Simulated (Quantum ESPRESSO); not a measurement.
## ZnS: pressure against volume, fitted and tested on a withheld row

The database entry behind the starting cell differs from later determinations by our own check (about 0.1 % short), so it need not match the best structure at ambient conditions.

System: ZnS, 1 Zn and 1 S in the cell, space group F-43m. From the study “ZnS (F-43m): phonons under pressure, with a fit”.

Method: DFT LDA, scalar-relativistic, plane waves, PseudoDojo norm-conserving pseudopotentials (Quantum ESPRESSO 7.5). Settings shared by all rows: cutoff 92 Ry, 8×8×8 k-mesh, fixed occupations, SCF threshold 1.00e-12 Ry.

Each row is one run; the cell is scaled evenly and the fractional positions agree within 0.0002.

Computed values, one withheld (times on 8 MPI ranks of Arm Neoverse V2, shared host):

| volume (Å³/atom) | pressure (GPa) | time |
| --- | --- | --- |
| 15.791 | 20.00 | 5.3 s |
| 16.191 | 16.00 | 5.3 s |
| 16.648 | 12.00 | 5.5 s |
| 17.177 | 8.00 | 4.9 s |
| 17.807 | 3.99 | 5.2 s |
| 18.583 | 0.00 | 5.5 s |
| 19.593 | ? | 5.2 s |

Fit the rows given and predict the pressure at volume = 19.593 Å³/atom.

**Law.** The bulk modulus is B = −dP/d ln V, and it changes with volume, so the pressure is fitted as a parabola in u = ln(V/17.177). In symbols, P = c0 + c1 u + c2 u², with pressure in GPa.

**Fit.** Least squares on 6 rows gives c0 = 7.9889, c1 = -121.156 and c2 = 252.529.

| volume (Å³/atom) | u | computed | fit | computed − fit |
| --- | --- | --- | --- | --- |
| 15.791 | -0.084131 | 20.00 | 19.969 | 0.031 |
| 16.191 | -0.059116 | 16.00 | 16.034 | -0.034 |
| 16.648 | -0.031281 | 12.00 | 12.026 | -0.026 |
| 17.177 | 0 | 8.00 | 7.989 | 0.011 |
| 17.807 | 0.03602 | 3.99 | 3.952 | 0.038 |
| 18.583 | 0.078676 | 0.00 | 0.020 | -0.020 |

At V = 17.177, where u = 0, the slope gives B = −dP/d ln V = 121 GPa. The fit crosses zero pressure at u = 0.0789, V = 18.59 Å³/atom.

**Prediction.** At volume = 19.593 Å³/atom, u = 0.1316, so the law predicts -3.582 GPa. The computed value is -4.00 GPa, 0.418 below the prediction. The row lies beyond the fitted rows, so this is an extrapolation. The miss is 15 times the rms residual of the fit, 0.028.

So the prediction fails: the law follows the fitted rows but not this one.

[Hosts, paths, dates, database ids (printed as entryN), source tags and the programs' standing remarks are cut or masked in the printed files.]
